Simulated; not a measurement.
# GdMg3: parallel and opposed starts

Aim: find out whether GdMg3 carries moments, and which collinear order costs least.

Method: PBEsol with U = 6 eV on Gd f; plane-wave spin-polarised DFT, collinear, default PAW files, self-consistent single point.

## (1) Starting point

The structure is cubic, space group Fm-3m (No. 225). The conventional cell has a = 7.310 Å, b = 7.310 Å, c = 7.310 Å, α = 90.00°, β = 90.00°, γ = 90.00°. Nearest to Gd lie 8 Mg at 3.17 Å. Mg has 8 Mg at 3.17 Å nearest. Nearest to Mg lie 4 Gd at 3.17 Å and 4 Mg at 3.17 Å. Farther neighbours are not listed.

## (2) Order 1, typed as ferro +

The density is converged from the given moments; the state reached depends on that start.

All moments start parallel, the simplest order.

Contents of input.yaml:

```yaml
crystal:
  lattice:
    - [0.0, 3.655, 3.655]
    - [3.655, 0.0, 3.655]
    - [3.655, 3.655, 0.0]
  atoms:
    - { symbol: Gd, position: [0.0, 0.0, 0.0], spin: 7.0 }
    - { symbol: Mg, position: [0.5, 0.5, 0.5] }
    - { symbol: Mg, position: [0.25, 0.25, 0.25] }
    - { symbol: Mg, position: [0.75, 0.75, 0.75] }
magnetization:
  spin_polarized: true
kpoints:
  mp_grid: { grid: [10, 10, 10] }
hamiltonian:
  xc: pbesol
  hubbard:
    sites: [{ species: Gd, l: f, u_eff: 6.0 }]
    projectors: ortho-atomic
scf:
  occupations: { method: fermi_dirac, width: 0.1 }
  lower_state_search: "off"
checkpoint:
  write: ground.run
  compress: false
  write_wavefunctions: false
  write_every: 100000
```

Command:

```sh
> dft run input.yaml --threads 4 --pin off --max-ram 8192MiB --backend cpu --events-out ev --progress --plain --runs-dir out
```

Numbers of over 12 decimals in the logs are rounded to 6 here.

Output:

```text
Engine: dft, aarch64-unknown-linux-gnu
Pseudopotentials: kind: paw
Pseudopotential: Gd, paw, valence charge 18, recommended cutoff 420 eV (normal), Gd.paw
Pseudopotential: Mg, paw, valence charge 10, recommended cutoff 420 eV (normal), Mg.paw
Functional definition: PBEsol
  exchange = pbesol_x
  correlation = pbesol_c
Crystal: 4 atoms, lattice volume = 97.654 Å³
Basis set: ecut = 420 eV, 1917 PW (Γ)
Bands: 33, of which v1, the nominal top of the filled ones, is band 24 counted from 1 (23 counted from 0)
Symmetry: 48 space group operations
Space group: Fm-3m (ITA 225), of the structure as read, at distance tolerance 4.6e-5 Å
Magnetic group: BNS 225.116 (UNI 1618), of the structure as read, at distance tolerance 4.6e-5 Å
k-points: 47 of 1000
Non-local potential: Gd, projectors of the file, l = 0: 3, l = 1: 2, l = 2: 2, l = 3: 3
Non-local potential: Mg, projectors of the file, l = 0: 3, l = 1: 2, l = 2: 1
PAW form: soft (Blöchl's): semilocal exchange-correlation on the pseudo side does not see the compensation charge
PAW frozen core: Gd, regenerated for the run's functional, and the local potential with it (the file was generated under x = pbe(κ = 0.804, μ = 0.219515), c = pbe(β = 0.066725))
PAW frozen core: Mg, regenerated for the run's functional, and the local potential with it (the file was generated under x = pbe(κ = 0.804, μ = 0.219515), c = pbe(β = 0.066725))
PAW one-centre angular grid: Gd, 590 points (default); XC on 64 Gauss nodes
PAW one-centre angular grid: Mg, 110 points (default); XC on 64 Gauss nodes
Initial density: superposition of atomic densities (chi_scale 0.1, normalization cell)
Starting moments: Σ|m| = 7 μB on 1 of 4 sites
Initial wavefunctions: pseudopotential atomic-orbital guess
Functional: x = pbesol(κ = 0.804, μ = 0.123457), c = pbesol(β = 0.046)
iter 1 solved again at ethr=2.72e-3 eV; its pass at ethr=3.10e-3 eV (dr2=1.31e0 eV) is discarded
SCF iter   1: F=—  HF=-14961.919212 eV  |F-HF|=—  |Δ(HF+E_count)|=         —  Δρ=1.75e-1 (↑1.38e-1 ↓1.75e-1)  dr2=1.31e0  dr2_m=2.19e1  M=7.752 μB ∫|m|=7.816 μB  β_m=1.00  ethr=2.72e-3  ⟨swp⟩=1.0  Hψ=16214  notcnv=0
preconditioner: auto → Kerker (q_TF=auto, 2.424 Å⁻¹)  [metal: Δε(μ)=0.009 eV  Ē_g=6.366 eV  σ=0.100 eV  W_gap=0.02  n_scr=14 (ndim 8)  ℏωp=15.0 eV  f_vac=0.000  D(μ)=1.79/eV (n_scr^D=14)]
spin=Collinear: Kerker preconditioning applied to the charge; magnetization (m = ρ↑ − ρ↓) channel mixes plain (no charge-response kernel on spin).
SCF iter   2: F=—  HF=-14958.081696 eV  |F-HF|=—  |Δ(HF+E_count)|=    3.84e0  Δρ=2.40e-2 (↑6.63e-3 ↓2.40e-2)  dr2=5.64e-1  dr2_m=1.31e-1  M=7.532 μB ∫|m|=7.635 μB  β_m=0.30  ethr=2.72e-3  ⟨swp⟩=2.7  Hψ=6032  notcnv=0
SCF iter   3: F=—  HF=-14961.523509 eV  |F-HF|=—  |Δ(HF+E_count)|=    3.44e0  Δρ=1.23e-2 (↑1.15e-2 ↓1.23e-2)  dr2=6.04e-2  dr2_m=1.17e-1  M=7.515 μB ∫|m|=7.617 μB  β_m=1.00  ethr=1.18e-3  ⟨swp⟩=2.9  Hψ=6457  notcnv=0
SCF iter   4: F=—  HF=-14962.736729 eV  |F-HF|=—  |Δ(HF+E_count)|=    1.21e0  Δρ=1.86e-3 (↑1.86e-3 ↓1.27e-3)  dr2=5.86e-3  dr2_m=5.50e-4  M=7.437 μB ∫|m|=7.534 μB  β_m=0.30  ethr=1.26e-4  ⟨swp⟩=2.9  Hψ=6507  notcnv=0
SCF iter   5: F=—  HF=-14963.572976 eV  |F-HF|=—  |Δ(HF+E_count)|=   8.36e-1  Δρ=2.61e-3 (↑2.61e-3 ↓1.82e-3)  dr2=6.77e-3  dr2_m=9.88e-4  M=7.429 μB ∫|m|=7.523 μB  β_m=0.30  ethr=1.22e-5  ⟨swp⟩=2.0  Hψ=5493  notcnv=0
SCF iter   6: F=—  HF=-14963.967403 eV  |F-HF|=—  |Δ(HF+E_count)|=   3.94e-1  Δρ=1.21e-3 (↑1.21e-3 ↓8.80e-4)  dr2=4.39e-4  dr2_m=7.97e-4  M=7.420 μB ∫|m|=7.511 μB  β_m=0.30  ethr=1.22e-5  ⟨swp⟩=2.0  Hψ=5848  notcnv=0
SCF iter   7: F=—  HF=-14964.162828 eV  |F-HF|=—  |Δ(HF+E_count)|=   1.95e-1  Δρ=9.47e-4 (↑9.47e-4 ↓9.09e-4)  dr2=2.79e-4  dr2_m=6.77e-4  M=7.413 μB ∫|m|=7.503 μB  β_m=0.30  ethr=9.15e-7  ⟨swp⟩=2.0  Hψ=5576  notcnv=0
Mixer restart at iter 7: flushing history
spin-set hold released at iteration 7 (site moments contracting): the magnetisation degrees of freedom join the quasi-Newton model from the next iteration; the mixer history was flushed
SCF iter   8: F=—  HF=-14964.260828 eV  |F-HF|=—  |Δ(HF+E_count)|=   9.80e-2  Δρ=8.99e-4 (↑7.94e-4 ↓8.99e-4)  dr2=2.07e-4  dr2_m=5.78e-4  M=7.408 μB ∫|m|=7.496 μB  β_m=0.65  ethr=5.81e-7  ⟨swp⟩=2.0  Hψ=5587  notcnv=0
SCF iter   9: F=—  HF=-14964.359176 eV  |F-HF|=—  |Δ(HF+E_count)|=   9.83e-2  Δρ=7.03e-4 (↑7.03e-4 ↓2.18e-4)  dr2=2.35e-4  dr2_m=1.87e-4  M=7.393 μB ∫|m|=7.476 μB  β_m=0.66  ethr=4.32e-7  ⟨swp⟩=3.0  Hψ=6735  notcnv=0
SCF iter  10: F=—  HF=-14964.359122 eV  |F-HF|=—  |Δ(HF+E_count)|=   5.45e-5  Δρ=1.34e-4 (↑1.34e-4 ↓1.20e-4)  dr2=4.41e-6  dr2_m=1.35e-5  M=7.394 μB ∫|m|=7.476 μB  β_m=0.71  ethr=4.32e-7  ⟨swp⟩=2.0  Hψ=5619  notcnv=0
SCF iter  11: F=—  HF=-14964.359127 eV  |F-HF|=—  |Δ(HF+E_count)|=   5.31e-6  Δρ=9.79e-5 (↑9.79e-5 ↓2.71e-5)  dr2=8.92e-6  dr2_m=2.84e-6  M=7.393 μB ∫|m|=7.475 μB  β_m=0.76  ethr=9.18e-9  ⟨swp⟩=2.0  Hψ=5178  notcnv=0
SCF iter  12: F=—  HF=-14964.359126 eV  |F-HF|=—  |Δ(HF+E_count)|=   9.20e-7  Δρ=2.80e-5 (↑2.80e-5 ↓9.59e-6)  dr2=9.99e-7  dr2_m=2.42e-7  M=7.393 μB ∫|m|=7.475 μB  β_m=0.86  ethr=9.18e-9  ⟨swp⟩=2.0  Hψ=4642  notcnv=0
SCF iter  13: F=-14964.359126 eV  HF=-14964.359126 eV  |F-HF|=4.20e-8  |Δ(HF+E_count)|=   1.57e-7  Δρ=4.80e-6 (↑4.80e-6 ↓2.67e-6)  dr2=4.07e-8  dr2_m=9.39e-9  M=7.393 μB ∫|m|=7.475 μB  ethr=2.08e-10  ⟨swp⟩=2.0  Hψ=9068  notcnv=0
SCF 1 converged in 13 iterations: F = -14964.359126 eV  dr2 = 4.07e-8
  greatest PAW one-centre occupation: 1.000 electrons in one spin orbital (limit 2), on the Mg atom at site 3 (counted from 0), in its partial waves of l = 0
SCF converged after 13 iterations
Magnetization: 7.3929 μB (27.6964 up, 20.3036 down)
Absolute magnetization: 7.4753 μB (∫|ρ↑−ρ↓|, with the PAW one-centre terms)
Spin contamination: 0.0284 ħ² per cell (⟨S²⟩ above its minimum at these occupations)
Per-site moments (μB) at R_I (Å): [(7.194144, 1.305696), (-0.025083, 1.305696), (0.017166, 1.305696), (0.017166, 1.305696)]
Free energy (F): -14964.359126 eV
Harris-Foulkes:  -14964.359126 eV  (|F-HF|=4.20e-8)
Internal energy: -14964.297937 eV  (E = F + TS)
E sigma→0 (E₀):  -14964.328532 eV
Entropy (-TS):   -0.061189 eV (-15.297 meV/atom)
Fermi energy:    8.022278 eV
--- Per-component energies (eV) ---
  E_band       = -1124.629640
  E_kinetic    = 630.761439
  E_local      = -6962.228980  (includes V_loc(G=0)·N_el)
  E_nonlocal   = 576.311876
  E_hartree    = 2598.486873
  E_xc         = -317.160915
  E_vxc        = -363.264883  (∫ρ·V_xc dr)
  E_hubbard    = 0.045500  (on-site DFT+U / exact-exchange correction)
  E_vhub       = -20.919511  (the Hubbard potential's part of the band-sum identity)
  E_paw        = -7187.834593  (= ΣΔE_a)
  E_vpaw       = -182.268272  (= ΣTr[D̂ρ^β])
  E_aug_tail   = -0.000005  (compensation charges beyond the density's cutoff)
  E_ewald      = -4303.516889
  E_core_change = 0.837758  (= ΣΔE_core)
  E_smearing   = -0.061189  (= −TS)
  E_closure    = -0.000000  (closes the sum)
  Σ components = -14964.359126   (vs F -14964.359126, Δ=0.00e0)
Occupation matrices written to <dir>
```

Wall time 6.6 s (4 threads of Arm Neoverse V1, shared host); peak memory 0.56 GiB; 25 s of CPU time.

Site moment by atom:

| atom | site moment (μB) |
| --- | --- |
| Gd1 | 7.19 |
| Mg2 | -0.03 |
| Mg3 | 0.02 |
| Mg4 | 0.02 |

The run ends ferromagnetic, with moments up to 7.19 μB.

## (3) Run 2 (antiferro q=(0,1/2,1/2) +−)

Wavevectors q are in fractions of the reciprocal vectors of the first cell as typed.

Now an order with opposed moments, at the same cutoff and smearing.

This order needs a doubled cell of 8 atoms.

input.yaml, the sections that differ from step 2:

```yaml
crystal:
  lattice:
    - [0.0, 3.655, 3.655]
    - [7.31, 0.0, 7.31]
    - [7.31, 3.655, 3.655]
  atoms:
    - { symbol: Gd, position: [0.0, 0.0, 0.0], spin: 7.0 }
    - { symbol: Gd, position: [0.0, 0.5, 0.0], spin: -7.0 }
    - { symbol: Mg, position: [0.5, 0.0, 0.5] }
    - { symbol: Mg, position: [0.5, 0.5, 0.5] }
    - { symbol: Mg, position: [0.25, 0.0, 0.25] }
    - { symbol: Mg, position: [0.25, 0.5, 0.25] }
    - { symbol: Mg, position: [0.75, 0.0, 0.75] }
    - { symbol: Mg, position: [0.75, 0.5, 0.75] }
kpoints:
  mp_grid: { grid: [10, 5, 10] }
# magnetization, hamiltonian, scf, checkpoint: as in step 2
```

Output:

```text
basis.fft_grid_basis auto: the FFT boxes are laid along the combinations [[1, 0, 0], [0, 1, -1], [-1, 0, 1]] of the cell's own vectors, 5.169, 5.169 and 7.310 Å long. The dense box has 36×36×50 points. Along the cell's own vectors, as sized, it would have 36×72×60, 2.40 times as many. basis.fft_grid_basis: typed keeps the cell's own vectors: state it where this run's energies or levels are differenced outside the engine with another run's, or held beside a run that keeps those vectors.
[...]
Crystal: 8 atoms, lattice volume = 195.309 Å³
Basis set: ecut = 420 eV, 3841 PW (Γ), FFT grids on a1, a2−a3, −a1+a3
Bands: 66, of which v1, the nominal top of the filled ones, is band 48 counted from 1 (47 counted from 0)
Symmetry: 16 space group operations
[...]
k-points: 63 of 500
[...]
Starting moments: Σ|m| = 14 μB on 2 of 8 sites
Starting magnetic order: antiferromagnet; a translation exchanges its spin sublattices: spin-degenerate at every k-point
[...]
SCF iter  14: F=-29928.761042 eV  HF=-29928.761042 eV  |F-HF|=1.71e-10  |Δ(HF+E_count)|=   2.04e-7  Δρ=1.08e-6 (↑1.08e-6 ↓1.08e-6)  dr2=6.96e-9  dr2_m=1.18e-9  M=0.000 μB ∫|m|=15.455 μB  ethr=1.04e-10  ⟨swp⟩=3.6  Hψ=8965  notcnv=0
SCF 1 converged in 14 iterations: F = -29928.761042 eV  dr2 = 6.96e-9
[...]
SCF converged after 14 iterations
Magnetization: 0.0000 μB (48.0000 up, 48.0000 down)
Absolute magnetization: 15.4565 μB (∫|ρ↑−ρ↓|, with the PAW one-centre terms)
[...]
Per-site moments (μB) at R_I (Å): [(7.268221, 1.305696), (-7.268221, 1.305696), (0.000772891, 1.305696), (-0.000772891, 1.305696), (5.789519314535868e-16, 1.305696), (-5.06855792035137e-16, 1.305696), (-4.3043064806563186e-16, 1.305696), (6.228481902476469e-16, 1.305696)]
Free energy (F): -29928.761042 eV
[...]
Internal energy: -29928.628310 eV  (E = F + TS)
E sigma→0 (E₀):  -29928.694676 eV
Entropy (-TS):   -0.132732 eV (-16.591 meV/atom)
Fermi energy:    8.032345 eV
[...]
Occupation matrices written to <dir>
```

Elapsed: 23 s, on 4 threads; peak memory 1.5 GiB; 90 s of CPU time.

Site moment by atom:

```
atom  site moment (μB)
 Gd1              7.27
 Gd2             -7.27
 Mg3              0.00
 Mg4              0.00
 Mg5              0.00
 Mg6              0.00
 Mg7              0.00
 Mg8              0.00
```

The run ends antiferromagnetic, with moments up to 7.27 μB, 5.35 meV an atom below the first run in free energy.

## (4) Run 3 (antiferro q=(0,0,1/2) +−)

The density is converged from the given moments; the state reached depends on that start.

This order needs a doubled cell of 8 atoms.

This run holds the same structure in another cell (b 10.338 → 5.169 Å, c 8.953 → 10.338 Å, α 30.0 → 60.0°, β 54.7 → 60.0°).

input.yaml, the sections that differ from step 3:

```yaml
crystal:
  lattice:
    - [0.0, 3.655, 3.655]
    - [3.655, 0.0, 3.655]
    - [7.31, 7.31, 0.0]
  atoms:
    - { symbol: Gd, position: [0.0, 0.0, 0.0], spin: 7.0 }
    - { symbol: Gd, position: [0.0, 0.0, 0.5], spin: -7.0 }
    - { symbol: Mg, position: [0.5, 0.5, 0.25] }
    - { symbol: Mg, position: [0.5, 0.5, 0.75] }
    - { symbol: Mg, position: [0.25, 0.25, 0.125] }
    - { symbol: Mg, position: [0.25, 0.25, 0.625] }
    - { symbol: Mg, position: [0.75, 0.75, 0.375] }
    - { symbol: Mg, position: [0.75, 0.75, 0.875] }
kpoints:
  mp_grid: { grid: [10, 10, 5] }
# magnetization, hamiltonian, scf, checkpoint: as in step 3
```

Output:

```text
[...]
Crystal: 8 atoms, lattice volume = 195.309 Å³
Basis set: ecut = 420 eV, 3833 PW (Γ)
Bands: 66, of which v1, the nominal top of the filled ones, is band 48 counted from 1 (47 counted from 0)
Symmetry: 12 space group operations
[...]
k-points: 58 of 500
[...]
Starting moments: Σ|m| = 14 μB on 2 of 8 sites
[...]
Free energy (F): -29928.772219 eV
[...]
Internal energy: -29928.643194 eV  (E = F + TS)
E sigma→0 (E₀):  -29928.707707 eV
Entropy (-TS):   -0.129025 eV (-16.128 meV/atom)
Fermi energy:    8.030029 eV
[...]
Occupation matrices written to <dir>
[key lines of the parts left out:]
SCF converged after 14 iterations
Magnetization: 0.0000 μB (48.0000 up, 48.0000 down)
```

Wall time 18 s (4 threads); peak memory 1.4 GiB.

Site moment by atom:

```
atom  site moment (μB)
 Gd1              7.29
 Gd2             -7.29
 Mg3              0.00
 Mg4              0.00
 Mg5              0.01
 Mg6             -0.01
 Mg7             -0.01
 Mg8              0.01
```

The run ends antiferromagnetic, with moments up to 7.29 μB, 6.75 meV an atom below the first run in free energy.

## (5) The states side by side

Lowest of the starts tried; no proof of the ground state. Ranking, by row:

```
               typed order        final state  order kept  energy over the lowest (meV an atom)  energy (meV a magnetic atom)  largest moment (μB)  net moment (μB a cell)  atoms
  antiferro q=(0,0,1/2) +-  antiferromagnetic         yes                                     0                             0                7.286                       0      8
antiferro q=(0,1/2,1/2) +-  antiferromagnetic         yes                                 1.397                         5.588                7.268                       0      8
                   ferro +      ferromagnetic         yes                                 6.746                         26.98                7.194                   7.393      4
```

## (6) Against a Heisenberg model

Couplings from a run on the lowest state (constrained moments), the nearest shells, then any above a tenth of the largest J:

| pair | distance (Å) | mean J (meV) | range within the shell (meV) |
| --- | --- | --- | --- |
| Gd–Gd | 5.17 | -1.96 | 0 |
| Gd–Gd | 7.31 | -0.970 | 0 |
| Gd–Gd | 8.95 | 0.321 | 0.043 |

With E = −Σ J e·e over ordered pairs, summed pair by pair out to 10.34 Å, the orders cost (meV a magnetic atom):

```
               typed order  self-consistent  from the couplings
  antiferro q=(0,0,1/2) +-              0.0                 0.0
antiferro q=(0,1/2,1/2) +-              5.6                 6.6
                   ferro +             27.0                27.8
```

## (7) Summary of results

| Item | Value |
| --- | --- |
| lowest state found | antiferromagnetic (typed antiferro q=(0,0,1/2) +−) |
| largest site moment in that state | 7.29 μB |
| net moment a cell in that state | 0 μB |
| next state | antiferromagnetic, 5.59 meV a magnetic atom higher |

**Reading.** Of the runs that finished, the antiferromagnetic state from the start «antiferro q=(0,0,1/2) +−» lies lowest, with moments up to 7.29 μB, 5.6 meV a magnetic atom below the next, another antiferromagnetic state. The moments on Gd change by no more than 2 % between the orders, so they keep their size. The couplings rank the orders as the self-consistent runs do; the largest miss is 1.02 meV, on an order at 5.59 meV. These are free energies at a smearing of 0.1 eV; extrapolated to zero width the step to the next state is 6.52 meV a magnetic atom.

Caveats: Only free energies at a smearing of 0.1 eV are compared; with states at the Fermi level the differences shift at zero width. Only 3 distinct collinear end states were compared; further patterns, canted and longer-period orders are not in the ranking. The cell is a database entry; whether it is the phase that this substance takes at low temperature was not checked, so the results belong to this structure alone. The program's own search for lower states was off in the run that this rests on. The 4f shell is half filled, so it carries no orbital moment to first order.

[Logs and program files are shortened in this print: banners, set-up blocks, solver, clock and traceback lines can be left out without a mark of their own.]

[Logs are printed without paths, hosts, clocks, repeated set-up lines and the standing remarks that a program may print on its own settings, such as how far it seeks lower states.]

[Hosts, paths, dates, database ids (printed as entryN), source tags and the programs' standing remarks are cut or masked in the printed files.]

[Where a cell is said to come from a database of computed structures, the database is the Materials Project.]
